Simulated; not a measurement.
**BiOBr (P4/nmm): G0W0 under other settings**

A base run on BiOBr (P4/nmm), then changed inputs.

Method: G0W0 on r2SCAN, plane waves, PAW.

The database entry behind the starting cell differs from later determinations by our own check (0.1 to 0.3 % short, probably kX units), so it need not match the best structure at ambient conditions.

### 1. The structure

It takes space group P4/nmm (No. 129, tetragonal). Conventional cell: a = 3.916 Å, b = 3.916 Å, c = 8.077 Å, α = 90.00°, β = 90.00°, γ = 90.00°. Nearest to Bi lie 4 O at 2.32 Å and 4 Br at 3.18 Å. Nearest to Br lie 4 Bi at 3.18 Å. O has 4 Bi at 2.32 Å nearest. Farther neighbours and most contacts between anions are not listed.

The cell and positions come from the Crystallography Open Database and are kept as given unless a step says otherwise. Spin-orbit coupling is left out unless a step names it. The default PAW set here is soft_2. Its files were made with PBE.

### 2. The base run: 4×4×2 mesh, 99 empty bands, screening to 50 eV

G0W0 replaces the xc potential by the self-energy, built once from these orbitals. Only a window of levels is corrected, while the sums run over the empty bands that the input names.

Input file input.yaml:

```yaml
crystal:
  lattice:
    - [3.916, 0.0, 0.0]
    - [0.0, 3.916, 0.0]
    - [0.0, 0.0, 8.077]
  atoms:
    - { symbol: Bi, position: [0.0, 0.5, 0.154] }
    - { symbol: Bi, position: [0.5, 0.0, 0.846] }
    - { symbol: Br, position: [0.0, 0.5, 0.653] }
    - { symbol: Br, position: [0.5, 0.0, 0.347] }
    - { symbol: O, position: [0.0, 0.0, 0.0] }
    - { symbol: O, position: [0.5, 0.5, 0.0] }
kpoints:
  mp_grid: { grid: [4, 4, 2] }
hamiltonian:
  xc: r2scan
scf:
  occupations: { method: fixed }
gw:
  n_empty_bands: 99
  ecut_chi: 50
  qp_bands: [v2, c2]
  qp_kpoints: band_edges
  screening: { model: contour_deformation }
```

Run with:

```bash
$ dft run input.yaml --threads 3 --pin off --max-ram 92160MiB --backend cuda --events-out ev --progress --plain --runs-dir out --devices 1 --max-vram 13GiB
```

Numbers of over 12 decimals in the logs are rounded to 6 here.

The log of the run:

```text
GPUs: using 1 of 1 available (devices: 1).
Engine: dft, x86_64-unknown-linux-gnu
Pseudopotentials: kind: paw
Pseudopotential: Bi, paw, valence charge 15, recommended cutoff 500 eV (meta_gga), Bi.paw
Pseudopotential: Br, paw, valence charge 7, recommended cutoff 500 eV (meta_gga), Br.paw
Pseudopotential: O, paw, valence charge 6, recommended cutoff 500 eV (meta_gga), O.paw
Functional definition: r2SCAN
  parameter k0 = 0.174
  parameter k1 = 0.065
  parameter a1 = 4.9479
  exchange = r2scan_x(k0 = k0, k1 = k1, a1 = a1)
  correlation = r2scan_c
device memory: the entry about to start is reckoned to put 2.6 GiB on a device that reports 53.6 GiB free (of which the cap on the GPU budget leaves the run 13.0 GiB)
GPU FFT provider: cuFFT
GPU libraries: cuBLAS 13.8.2, cuFFT 12.4.0, cuSOLVER 12.3.4
Crystal: 6 atoms, lattice volume = 123.861 Å³
Basis set: ecut = 500 eV, 3133 PW (Γ), exchange–correlation on 120×120×240 points (64 copies of the dense FFT grid, shifted against one another)
Bands: 34, of which v1, the nominal top of the filled ones, is band 28 counted from 1 (27 counted from 0)
Symmetry: 16 space group operations
Space group: P4/nmm (ITA 129), of the structure as read, at distance tolerance 5.0e-5 Å
k-points: 12 of 32
Non-local potential: Bi, projectors of the file, l = 0: 2, l = 1: 2, l = 2: 2, l = 3: 2
Non-local potential: Br, projectors of the file, l = 0: 2, l = 1: 2, l = 2: 2
Non-local potential: O, projectors of the file, l = 0: 2, l = 1: 2, l = 2: 1
PAW form: soft (Blöchl's): semilocal exchange-correlation on the pseudo side does not see the compensation charge
PAW frozen core: Bi, regenerated for the run's functional (the file was generated under x = pbe(κ = 0.804, μ = 0.219515), c = pbe(β = 0.066725))
PAW frozen core: Br, regenerated for the run's functional (the file was generated under x = pbe(κ = 0.804, μ = 0.219515), c = pbe(β = 0.066725))
PAW frozen core: O, regenerated for the run's functional (the file was generated under x = pbe(κ = 0.804, μ = 0.219515), c = pbe(β = 0.066725))
PAW one-centre angular grid: Bi, 590 points (default); XC on 160 Gauss nodes
PAW one-centre angular grid: Br, 302 points (default); XC on 160 Gauss nodes
PAW one-centre angular grid: O, 302 points (default); XC on 160 Gauss nodes
Initial density: superposition of atomic densities (neutral atoms: chi_scale 0, normalization atom), corrected by the library's trained network
Initial wavefunctions: pseudopotential atomic-orbital guess
GPU buffer pool allocated for 54000 grid points (all kernels)
GPU transforms: local potential and band sums: pruned to the plane-wave sphere, on 30×30×60
Functional: x = r2scan, c = r2scan; τ floored in thin density (d = 2e-4 eV/Å³)
[...]
E_vpaw       = -686.937520  (= ΣTr[D̂ρ^β])
  E_aug_tail   = 0.001290  (compensation charges beyond the density's cutoff)
  E_vtau       = 45.586694  (kinetic-family band-sum trace: ∫τ·v_τ [+ j·A + Jᵃ·Aᵃ] dr)
  E_ewald      = -3516.430001
  E_core_change = 1.370825  (= ΣΔE_core)
  E_smearing   = -0.000000  (= −TS)
  E_closure    = -0.000000  (closes the sum)
  Σ components = -31547.204791   (vs F -31547.204791, Δ=0.00e0)
--- Band table (eV; the first three rows and the last of 12) ---
  k-point 0: bands = [... 24 lower, 6.2044, 6.4901, 6.4901, 6.6576, 10.1277, 11.0135, 12.7454, 12.7454, ... 2 higher]
  k-point 1: bands = [... 24 lower, 6.3147, 6.7856, 6.7856, 7.1404, 9.8964, 10.3339, 12.5780, 12.5780, ... 2 higher]
  k-point 2: bands = [... 24 lower, 6.6367, 6.7895, 6.9259, 7.1579, 11.7194, 11.9612, 12.0202, 12.5012, ... 2 higher]
  k-point 11: bands = [... 24 lower, 6.1337, 6.1337, 6.1680, 6.1680, 11.7855, 11.7855, 13.1559, 13.1559, ... 2 higher]
--- G₀W₀: contour deformation, 6 samples at zero and on the imaginary axis and 1 off it, 32 q-points, 99 empty bands' worth ---
  eigenvalues of the whole cell's RPA ε∞ on this k-mesh (on a slab, of 1 + 4πα/V) = 4.6941, 6.3182, 6.3182; static W/v taken at q = 0 is 0.172859
  bands read: the sum over 127 bands ends inside a degenerate multiplet in 7 slots, whose members it reads at an even weight; the widest, k=1: bands 127 to 128 (counted from 1) at 1/2 each
  gw.qp_kpoints: band_edges: 10 of 12 stored k-points solved, in 1 pass; an edge of the gap read off the rows below is read off those points alone
    valence top: of the k-points left out ik 8 came nearest to being solved in a further pass, in band 28 (counted from 1, as in the quasiparticle table): it holds the edge there only if its correction is more favourable than any solved in that band by at least 0.872 eV; those differ by 0.289 eV
    conduction bottom: of the k-points left out ik 8 came nearest to being solved in a further pass, in band 29 (counted from 1, as in the quasiparticle table): it holds the edge there only if its correction is more favourable than any solved in that band by at least 1.874 eV; those differ by 0.314 eV
    ik  band        ε_KS         Σx   Σc(E_QP)       V_xc       Z   E_QP_lin       E_QP  E_QP is
     0    27      6.4901   -19.6734     3.0146   -16.4814  0.7727     6.3122     6.3127  root
     0    28      6.6576   -19.0089     2.6100   -16.2013  0.7809     6.4595     6.4601  root
     0    29     10.1277   -10.1671    -3.2750   -14.0961  0.8218    10.7858    10.7817  root
     0    30     11.0135   -10.3795    -3.1464   -14.3000  0.8152    11.7938    11.7876  root
     1    27      6.7856   -20.0681     3.0160   -16.9013  0.7752     6.6345     6.6348  root
     1    28      7.1404   -19.9374     2.7130   -17.0968  0.7831     7.0126     7.0129  root
     1    29      9.8964    -9.4813    -3.1773   -13.2269  0.8238    10.4676    10.4647  root
     1    30     10.3339    -9.2756    -3.3071   -13.2322  0.8244    10.9874    10.9834  root
[...]
10    27      6.4677   -19.9884     3.1643   -16.6355  0.7700     6.2786     6.2792  root
    10    28      6.4677   -19.9884     3.1643   -16.6355  0.7700     6.2786     6.2792  root
    10    29     11.1175   -10.1719    -3.2009   -14.0683  0.8191    11.8178    11.8131  root
    10    30     11.1175   -10.1719    -3.2009   -14.0683  0.8191    11.8178    11.8131  root
[key lines of the parts left out:]
SCF converged after 7 iterations
Free energy (F): -31547.204791 eV
Fermi energy:    7.218562 eV
```

It took 7.4 s on 1 × NVIDIA H100 80GB HBM3 (shared by 6 runs) with 3 threads of AMD EPYC 7R13 (Zen 3), shared host; peak memory 1.3 GiB.

The column dr2 measures how far the density is from self-consistency, as an energy; F and HF (Harris–Foulkes) agree once it is small.

This step gave:

```
bands summed                                 : 127
RPA ε∞ on this mesh (eigenvalues)            : 4.694, 6.318, 6.318
plane waves in the screening matrix          : 101
q-points in the mesh                         : 32
G0W0 gap on the mesh                         : 3.175 eV
k of the valence top                         : 0, -0.5, -0.5
k of the conduction bottom                   : 0, 0, -0.5
starting gap on the mesh                     : 2.678 eV
Z at the valence top                         : 0.7811
Z at the conduction bottom                   : 0.8238
least direct G0W0 gap on the computed points : 3.452 eV
```

The gap on the mesh goes from 2.68 eV to 3.18 eV, a correction of +0.50 eV. Between the two edge states, bare exchange in place of the xc potential would open the gap by 6.55 eV, and correlation takes back 6.05 eV.

### 3. Variant: fewer bands

Edit input.yaml of step 2 so:

```diff
@@ -19,4 +19,4 @@
 gw:
-  n_empty_bands: 99
-  ecut_chi: 50
+  n_empty_bands: 93
+  ecut_chi: 140
   qp_bands: [v2, c2]
```

The log of the run:

```text
GPUs: using 1 of 1 available (devices: 1).
[...]
GPU FFT provider: cuFFT
GPU libraries: cuBLAS 13.8.2, cuFFT 12.4.0, cuSOLVER 12.3.4
Crystal: 6 atoms, lattice volume = 123.861 Å³
Basis set: ecut = 500 eV, 3133 PW (Γ), exchange–correlation on 120×120×240 points (64 copies of the dense FFT grid, shifted against one another)
Bands: 34, of which v1, the nominal top of the filled ones, is band 28 counted from 1 (27 counted from 0)
[... 1 set-up line as in the run before ...]
[...]
k-points: 12 of 32
[...]
GPU buffer pool allocated for 54000 grid points (all kernels)
[...]
SCF iter   1: F=—  HF=-31547.136034 eV  |F-HF|=—  |Δ(HF+E_count)|=         —  Δρ=6.49e-3  dr2=6.46e-2  dr2_τ=1.23e-1  ethr=1.77e-3  ⟨swp⟩=5.1  Hψ=1514  notcnv=0  defer=46
[...]
SCF iter   7: F=-31547.204791 eV  HF=-31547.204791 eV  |F-HF|=7.20e-9  |Δ(HF+E_count)|=   2.18e-7  Δρ=3.07e-6  dr2=1.11e-8  dr2_τ=5.05e-10  ethr=1.79e-10  ⟨swp⟩=9.5  Hψ=1625  notcnv=0
SCF 1 converged in 7 iterations: F = -31547.204791 eV  dr2 = 1.11e-8
[...]
NSCF: frozen V_eff on 12 k-points
[...]
G₀W₀ screening: q 1/12
[... further progress lines ...]
SCF converged after 7 iterations
Free energy (F): -31547.204791 eV
[...]
Internal energy: -31547.204791 eV  (E = F + TS)
E sigma→0 (E₀):  -31547.204791 eV
Fermi energy:    7.218562 eV
[...]
--- Band table (eV; the first three rows and the last of 12) ---
  k-point 0: bands = [... 24 lower, 6.2044, 6.4901, 6.4901, 6.6576, 10.1277, 11.0135, 12.7454, 12.7454, ... 2 higher]
  k-point 1: bands = [... 24 lower, 6.3147, 6.7856, 6.7856, 7.1404, 9.8964, 10.3339, 12.5780, 12.5780, ... 2 higher]
  k-point 2: bands = [... 24 lower, 6.6367, 6.7895, 6.9259, 7.1579, 11.7194, 11.9612, 12.0202, 12.5012, ... 2 higher]
  k-point 11: bands = [... 24 lower, 6.1337, 6.1337, 6.1680, 6.1680, 11.7855, 11.7855, 13.1559, 13.1559, ... 2 higher]
[...]
0    27      6.4901   -19.6734     3.0259   -16.4814  0.7678     6.3236     6.3240  root
     0    28      6.6576   -19.0089     2.5924   -16.2013  0.7771     6.4417     6.4424  root
     0    29     10.1277   -10.1671    -3.1802   -14.0961  0.8193    10.8818    10.8765  root
     0    30     11.0135   -10.3795    -3.1143   -14.3000  0.8134    11.8264    11.8197  root
     1    27      6.7856   -20.0681     3.0184   -16.9013  0.7701     6.6369     6.6372  root
     1    28      7.1404   -19.9374     2.6846   -17.0968  0.7786     6.9841     6.9844  root
     1    29      9.8964    -9.4813    -3.0774   -13.2269  0.8214    10.5686    10.5646  root
     1    30     10.3339    -9.2756    -3.2637   -13.2322  0.8236    11.0314    11.0268  root
[...]
10    27      6.4677   -19.9884     3.1580   -16.6355  0.7653     6.2722     6.2728  root
    10    28      6.4677   -19.9884     3.1580   -16.6355  0.7653     6.2722     6.2728  root
    10    29     11.1175   -10.1719    -3.1161   -14.0683  0.8165    11.9037    11.8979  root
    10    30     11.1175   -10.1719    -3.1161   -14.0683  0.8165    11.9037    11.8979  root
```

It took 8.9 s on 1 × NVIDIA H100 80GB HBM3 (shared by 6 runs) with 3 threads; peak memory 1.6 GiB.

Against the base:

```
              setting  base  variant
          empty bands    99       93
screening cutoff (eV)    50      140
```

| quantity | variant | base |
| --- | --- | --- |
| starting gap on the mesh | 2.678 | 2.678 |
| G0W0 gap on the mesh | 3.273 | 3.175 |
| least direct G0W0 gap on the computed points | 3.580 | 3.452 |
| Z at the valence top | 0.775 | 0.781 |
| Z at the conduction bottom | 0.821 | 0.824 |

### 4. What came out

| Property | Result |
| --- | --- |
| base | 3.18 eV, 7.4 s |
| fewer bands | 3.27 eV, 8.9 s |

**Reading.** Fewer bands: the gap moves by +0.10 eV; such settings are too crude to quote. The variant differs from the base in empty bands and screening cutoff together, so the change can't be laid to one of them. All runs here use a coarse mesh and modest cutoffs; they test settings and are not final values. The 4×4×2 mesh is coarse for this cell (its supercell is 16 Å along the shortest edge). The RPA ε∞ on it, from the r2SCAN start, is 4.69 and 6.32; such meshes misread the long-range screening, most where the gap is narrow. Where an edge is built on 6p states of lead, bismuth or thallium, scalar-relativistic gaps usually stand too wide, by a few tenths to over one eV. The many-body steps are scalar-relativistic: spin-orbit coupling is not in them.

[Paths, hosts, dates, memory and timing lines, banners, echoed tables and standing remarks are left out of the program output.]

[Logs are printed without paths, hosts, clocks, repeated set-up lines and the standing remarks that a program may print on its own settings, such as how far it seeks lower states.]

[Runs of the session that timed out or met a known fault of the program may be left out.]

[Cells called generated may have been cut or substituted from an entry of the Crystallography Open Database or the Materials Project.]

[Hosts, paths, dates, database ids (printed as entryN), source tags and the programs' standing remarks are cut or masked in the printed files.]
